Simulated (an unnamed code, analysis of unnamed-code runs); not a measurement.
# Migration in CsCaF3 (Pm-3m): V_F hop (4.5 Å), charge 0, part 2 of 3

Wanted: path and barrier of a jump of F in CsCaF3 (Pm-3m) at charge 0. The case: V_F hop (4.5 Å), in a cell of 60 host atoms with 1 F taken out.

unnamed code; plane-wave PAW DFT, PBEsol; nudged elastic band between two relaxed defect structures.

So far: Set-up; Relaxation of the start point, charge 0; Relaxation of the end point, charge 0.

## Step 4: Nudged elastic band, charge 0

5 movable images are laid between the ends on a pair-potential path, which keeps atoms from colliding in the first guess. Each image feels the true force across the path and a spring force along it. The highest image is set to climb to the top of the path.

This step: plane-wave PAW DFT, PBEsol; nudged elastic band between two relaxed defect structures.

q0_M1.neb/input.yaml

```yaml
crystal:
  lattice:
    - [8.98746481, 4.4937324, 0.0]
    - [-8.98746481, 8.98746481, 0.0]
    - [0.0, 0.0, 8.98746481]
  atoms:
    - { symbol: Cs, position: [0.00017939, -2.291e-05, -2.978e-05] }
    - { symbol: Cs, position: [0.33249596, 0.3330564, 5.55e-05] }
    - { symbol: Cs, position: [0.66627303, 0.16627273, 2.812e-05] }
    - { symbol: Ca, position: [-0.00076007, 0.25002098, 0.24980265] }
    - { symbol: Ca, position: [0.33325288, 0.08352035, 0.24996407] }
    - { symbol: Ca, position: [0.6666526, 0.41665927, 0.24809321] }
    - { symbol: F, position: [0.16617706, 0.16666327, 0.25034208] }
    - { symbol: F, position: [0.49974383, -0.0001546, 0.24976652] }
    - { symbol: F, position: [0.83279272, 0.33345144, 0.24797573] }
    - { symbol: F, position: [0.16666863, 0.41668104, 0.2503242] }
    - { symbol: F, position: [0.50017505, 0.25028018, 0.24818294] }
    - { symbol: F, position: [0.83322446, 0.08318223, 0.24940831] }
    - { symbol: F, position: [0.00033396, 0.24991792, -8.63e-06] }
    - { symbol: F, position: [0.33249632, 0.08300702, -2.93e-05] }
    - { symbol: F, position: [0.66667869, 0.41669609, 7.57e-06] }
    - { symbol: Cs, position: [0.0001415, -9.333e-05, 0.50002395] }
    - { symbol: Cs, position: [0.32788411, 0.33189368, 0.50008844] }
    - { symbol: Cs, position: [0.66639083, 0.16267933, 0.49991891] }
    - { symbol: Ca, position: [-0.00081894, 0.25002236, 0.75017459] }
    - { symbol: Ca, position: [0.3332511, 0.08355773, 0.74999671] }
    - { symbol: Ca, position: [0.66663041, 0.41666632, 0.75193842] }
    - { symbol: F, position: [0.16600549, 0.16653512, 0.74959431] }
    - { symbol: F, position: [0.49969078, -0.00014845, 0.75021258] }
    - { symbol: F, position: [0.83276532, 0.33347245, 0.75207817] }
    - { symbol: F, position: [0.16662393, 0.41663372, 0.74965919] }
    - { symbol: F, position: [0.50003754, 0.25039208, 0.75176163] }
    - { symbol: F, position: [0.8331543, 0.08319449, 0.75059932] }
    - { symbol: F, position: [-0.00232889, 0.2493774, 0.49999617] }
    - { symbol: F, position: [0.33311023, 0.08330572, 0.49999437] }
    - { symbol: Cs, position: [0.00080359, 0.50031987, -2.02e-06] }
    - { symbol: Cs, position: [0.33307324, 0.83338829, -6.12e-06] }
    - { symbol: Cs, position: [0.66702783, 0.66708132, -2.043e-05] }
    - { symbol: Ca, position: [5.19e-05, 0.74979721, 0.25000365] }
    - { symbol: Ca, position: [0.33412175, 0.58333282, 0.24982948] }
    - { symbol: Ca, position: [0.66665038, 0.91664504, 0.24960208] }
    - { symbol: F, position: [0.16733136, 0.66682334, 0.25027216] }
    - { symbol: F, position: [0.50051345, 0.49979509, 0.24801573] }
    - { symbol: F, position: [0.83352581, 0.83340689, 0.2498375] }
    - { symbol: F, position: [0.16660551, 0.91669007, 0.2502803] }
    - { symbol: F, position: [0.50020652, 0.75009306, 0.24940348] }
    - { symbol: F, position: [0.833369, 0.58289589, 0.24838475] }
    - { symbol: F, position: [0.00074713, 0.75028898, 2.93e-05] }
    - { symbol: F, position: [0.33312752, 0.58329683, -5.7e-07] }
    - { symbol: F, position: [0.66665474, 0.91664131, -6.96e-06] }
    - { symbol: Cs, position: [0.00539715, 0.50148034, 0.49992589] }
    - { symbol: Cs, position: [0.3330851, 0.8334799, 0.50005223] }
    - { symbol: Cs, position: [0.66691224, 0.67068332, 0.50005059] }
    - { symbol: Ca, position: [2.174e-05, 0.74980011, 0.75003013] }
    - { symbol: Ca, position: [0.33406231, 0.58330262, 0.75020702] }
    - { symbol: Ca, position: [0.66661191, 0.91668442, 0.75040295] }
    - { symbol: F, position: [0.16714437, 0.66667262, 0.74974637] }
    - { symbol: F, position: [0.50046238, 0.49979363, 0.75192159] }
    - { symbol: F, position: [0.8334649, 0.83340372, 0.75015196] }
    - { symbol: F, position: [0.16663995, 0.91665892, 0.74975059] }
    - { symbol: F, position: [0.50009221, 0.75011419, 0.75054104] }
    - { symbol: F, position: [0.83317404, 0.58299915, 0.75172073] }
    - { symbol: F, position: [0.00026728, 0.75005267, 0.50001389] }
    - { symbol: F, position: [0.33554196, 0.58389927, 0.49999267] }
    - { symbol: F, position: [0.66663313, 0.91670138, 0.49999401] }
basis:
  ecutwfc: 420
  xc_grid: 2
hamiltonian:
  xc: pbesol
kpoints:
  mp_grid: { grid: [1, 1, 1], shift: [0.25, 0.25, 0.25] }
magnetization:
  spin_polarized: true
  initial_magnetization: 1
  spin_locking: { lock_magnetization: hard }
scf:
  occupations: { method: fixed }
  max_iter: 120
output:
  forces: true
neb:
  images: 5
  f_tol: 0.04
  climbing: true
  initial_path: idpp
  max_iterations: 45
  order_check: false
  final_atoms:
    - { symbol: Cs, position: [-0.00016778, -0.000238, 2.714e-05] }
    - { symbol: Cs, position: [0.3343642, 0.33382759, 5.07e-06] }
[... 1 atom line left out ...]
    - { symbol: Ca, position: [0.00018154, 0.25019584, 0.24802276] }
[... 1 atom line left out ...]
    - { symbol: Ca, position: [0.66763721, 0.41684173, 0.2498401] }
[... 2 atom lines left out ...]
    - { symbol: F, position: [0.83401025, 0.33333128, 0.24788952] }
    - { symbol: F, position: [0.16675611, 0.41651006, 0.24835335] }
[... 7 atom lines left out ...]
    - { symbol: Cs, position: [0.66149064, 0.16538701, 0.50014382] }
    - { symbol: Ca, position: [0.00019729, 0.25022499, 0.75201421] }
[... 1 atom line left out ...]
    - { symbol: Ca, position: [0.66762412, 0.41685863, 0.75018463] }
[... 2 atom lines left out ...]
    - { symbol: F, position: [0.83399227, 0.33333693, 0.75209711] }
    - { symbol: F, position: [0.16673198, 0.41655428, 0.75174469] }
[... 2 atom lines left out ...]
    - { symbol: F, position: [-0.33094288, 0.41739232, 0.50000947] }
[... 12 atom lines left out ...]
    - { symbol: F, position: [0.83366647, 0.58366072, 0.24947593] }
[... 3 atom lines left out ...]
    - { symbol: Cs, position: [0.0004608, 0.504211, 0.50000019] }
[... 13 atom lines left out ...]
    - { symbol: F, position: [0.66666144, 0.91687006, 0.50002382] }
```

Command:

```
$ dft run input.yaml --threads 32 --pin off --max-ram 84787MiB --backend cuda --events-out ev --progress --plain --runs-dir out --max-vram 78GiB
```

Numbers of over 12 decimals in the logs are rounded to 6 here.

Log:

```text
Warning: neb: disabling space-group detection — the band's intermediate images generally break the endpoint symmetry, so the full k-mesh is solved, and no spatial operation symmetrises the density, ex [...]
[...]
Crystal: 59 atoms, lattice volume = 1088.937 Å³
Basis set: ecut = 420 eV, 21293 PW (Γ), exchange–correlation on 144×180×128 points (8 copies of the dense FFT grid, shifted against one another)
Bands: 296, of which v1, the nominal top of the filled ones, is band 237 counted from 1 (236 counted from 0)
[...]
spin=Collinear: Resta preconditioning applied to the charge; magnetization (m = ρ↑ − ρ↓) channel mixes plain (no charge-response kernel on spin).
SCF iter   2: F=—  HF=-116682.228678 eV  |F-HF|=—  |Δ(HF+E_count)|=    7.74e1  Δρ=1.87e-2 (↑1.87e-2 ↓1.83e-2)  dr2=2.51e1  dr2_m=3.92e-2  M=1.000 μB ∫|m|=1.065 μB  β_m=0.33  ethr=3.10e-3  ⟨swp⟩=7.0  H [...]
[...]
SCF iter  12: F=-116674.413402 eV  HF=-116674.413402 eV  |F-HF|=1.86e-8  |Δ(HF+E_count)|=   1.59e-8  Δρ=9.84e-7 (↑9.84e-7 ↓9.63e-7)  dr2=2.66e-8  dr2_m=2.13e-11  M=1.000 μB ∫|m|=1.013 μB  ethr=2.11e-1 [...]
SCF 1 converged in 12 iterations: F = -116674.413402 eV  dr2 = 2.66e-8
[...]
SCF 10 converged in 12 iterations: F = -116672.188616 eV  dr2 = 7.39e-9
[...]
SCF 74 converged in 7 iterations: F = -116673.086140 eV  dr2 = 1.60e-8
[...]
SCF 78 converged in 10 iterations: F = -116674.413402 eV  dr2 = 4.53e-8
[...]
SCF converged after 9 iterations
[...]
```

Run time: 43 s. Hardware: 1 × NVIDIA GB200 with 32 threads of Arm Neoverse V2, shared host; peak memory 2.8 GiB.

The path, image by image:

```tsv
image	path (Å)	energy (eV)	F28: x, y, z (Å)
0	0.000	0.0000	-2.262, 2.231, 4.494
1	1.027	0.3340	-2.907, 2.247, 4.361
2	2.053	1.3270	-3.687, 2.249, 3.921
3	3.080	1.7300	-4.506, 2.251, 3.501
4	4.099	1.3130	-5.316, 2.251, 3.927
5	5.119	0.3280	-6.088, 2.250, 4.363
6	6.138	0.0000	-6.726, 2.264, 4.494
```

Numbers from this step:

```
free energy                           : -116672.6832 eV
total moment                          : 1 μB
integral of the absolute spin density : 1.019 μB
spin contamination                    : 0.001125
barrier forward                       : 1.730 eV
barrier backward                      : 1.730 eV
end less start                        : -2.35e-5 eV
hop length                            : 4.464 Å
```

Track of the atom that was set to move:

```tsv
image	x (Å)	y (Å)	z (Å)	nearest neighbour	distance (Å)
0	-2.262	2.231	4.494	Ca	2.249
1	-2.907	2.247	4.361	Ca	2.249
2	-3.687	2.249	3.921	Ca	2.169
3	-4.506	2.251	3.501	Ca	2.345
4	-5.316	2.251	3.927	Ca	2.168
5	-6.088	2.25	4.363	Ca	2.249
6	-6.726	2.264	4.494	Ca	2.248
```

The band met its tolerance of 0.04 eV/Å after 15 iterations, with image 3 on top (the start counts as 0). F28, which moves farthest between the ends, has 2 Ca at 2.25 Å nearest at the start and 2 Ca at 2.34 Å and 1 F at 2.49 Å at the top.

## Step 5: Single point at the start point, PBEsol, denser k-mesh

Three single points on a mesh of more k-points (start, top, end) test the sampling. The start is shown; top and end are run alike.

This step: plane-wave PAW DFT, PBEsol; single point of a defect supercell on a structure of the PBEsol path.

q0_M1.start.mesh/input.yaml

```yaml
crystal:
  lattice:
    - [8.98746481, 4.4937324, 0.0]
    - [-8.98746481, 8.98746481, 0.0]
    - [0.0, 0.0, 8.98746481]
  atoms:
    - { symbol: Cs, position: [0.00017939, -2.291e-05, -2.978e-05] }
    - { symbol: Cs, position: [0.33249596, 0.3330564, 5.55e-05] }
[... 1 atom line left out ...]
    - { symbol: Ca, position: [-0.00076007, 0.25002098, 0.24980265] }
[... 1 atom line left out ...]
    - { symbol: Ca, position: [0.6666526, 0.41665927, 0.24809321] }
[... 2 atom lines left out ...]
    - { symbol: F, position: [0.83279272, 0.33345144, 0.24797573] }
    - { symbol: F, position: [0.16666863, 0.41668104, 0.2503242] }
[... 7 atom lines left out ...]
    - { symbol: Cs, position: [0.66639083, 0.16267933, 0.49991891] }
    - { symbol: Ca, position: [-0.00081894, 0.25002236, 0.75017459] }
[... 1 atom line left out ...]
    - { symbol: Ca, position: [0.66663041, 0.41666632, 0.75193842] }
[... 2 atom lines left out ...]
    - { symbol: F, position: [0.83276532, 0.33347245, 0.75207817] }
    - { symbol: F, position: [0.16662393, 0.41663372, 0.74965919] }
[... 2 atom lines left out ...]
    - { symbol: F, position: [-0.00232889, 0.2493774, 0.49999617] }
[... 12 atom lines left out ...]
    - { symbol: F, position: [0.833369, 0.58289589, 0.24838475] }
[... 3 atom lines left out ...]
    - { symbol: Cs, position: [0.00539715, 0.50148034, 0.49992589] }
[... 13 atom lines left out ...]
    - { symbol: F, position: [0.66663313, 0.91670138, 0.49999401] }
basis:
  ecutwfc: 420
  xc_grid: 2
hamiltonian:
  xc: pbesol
kpoints:
  mp_grid: { grid: [2, 2, 2], shift: [0.5, 0.5, 0.5] }
magnetization:
  spin_polarized: true
  initial_magnetization: 1
  spin_locking: { lock_magnetization: hard }
scf:
  occupations: { method: fixed }
  max_iter: 120
output:
  forces: true
  eigenvalues: true
checkpoint:
  write: "../q0_M1.start.mesh.run"
  compress: false
  write_wavefunctions: false
  write_every: 100000
```

Log:

```text
[...]
Crystal: 59 atoms, lattice volume = 1088.937 Å³
Basis set: ecut = 420 eV, 21293 PW (Γ), exchange–correlation on 144×180×128 points (8 copies of the dense FFT grid, shifted against one another)
Bands: 296, of which v1, the nominal top of the filled ones, is band 237 counted from 1 (236 counted from 0)
[...]
SCF iter   1: F=—  HF=-116759.507753 eV  |F-HF|=—  |Δ(HF+E_count)|=         —  Δρ=9.68e-2 (↑9.68e-2 ↓9.58e-2)  dr2=3.72e2  dr2_m=5.74e-2  M=1.000 μB ∫|m|=1.087 μB  β_m=0.30  ethr=3.10e-3  ⟨swp⟩=8.0  H [...]
[...]
SCF iter   2: F=—  HF=-116682.585622 eV  |F-HF|=—  |Δ(HF+E_count)|=    7.69e1  Δρ=1.91e-2 (↑1.91e-2 ↓1.87e-2)  dr2=2.61e1  dr2_m=3.92e-2  M=1.000 μB ∫|m|=1.065 μB  β_m=0.33  ethr=3.10e-3  ⟨swp⟩=6.0  H [...]
[...]
SCF iter   5: F=—  HF=-116674.381239 eV  |F-HF|=—  |Δ(HF+E_count)|=   4.02e-2  Δρ=2.06e-3 (↑2.06e-3 ↓2.06e-3)  dr2=1.33e-1  dr2_m=7.42e-5  M=1.000 μB ∫|m|=1.014 μB  β_m=0.67  ethr=1.29e-4  ⟨swp⟩=3.5   [...]
SCF iter   6: F=—  HF=-116674.396261 eV  |F-HF|=—  |Δ(HF+E_count)|=   1.50e-2  Δρ=4.03e-4 (↑4.01e-4 ↓4.03e-4)  dr2=8.75e-3  dr2_m=1.36e-5  M=1.000 μB ∫|m|=1.013 μB  β_m=0.83  ethr=2.81e-5  ⟨swp⟩=4.5   [...]
[...]
SCF 1 converged in 12 iterations: F = -116674.407672 eV  dr2 = 4.49e-8
[...]
SCF converged after 12 iterations
[...]
```

It took 3.5 s on 1 × NVIDIA GB200 with 32 threads; peak memory 1.5 GiB.

Read from the output:

```
free energy                           : -116674.4077 eV
total moment                          : 1 μB
integral of the absolute spin density : 1.013 μB
spin contamination                    : 6.48e-4
```

## Step 6: Barrier from single points, PBEsol, denser k-mesh

Analysis of the runs above: barrier from PBEsol single points on the PBEsol path.

It gives:

```yaml
barrier_forward: 1.724 eV
barrier_backward: 1.724 eV
end_less_start: -2.27e-5 eV
```

This gives 1.724 eV against the band's 1.730 eV (backward 1.724 against 1.730 eV). This mesh holds only the band's own point and its sign variants, so it tests the average over those and no finer sampling.

(Part 2 of 3 ends here.)

[Logs are printed without paths, hosts, clocks, repeated set-up lines and the standing remarks that a program may print on its own settings, such as how far it seeks lower states.]

[Hosts, paths, dates, database ids (printed as entryN), source tags and the programs' standing remarks are cut or masked in the printed files.]
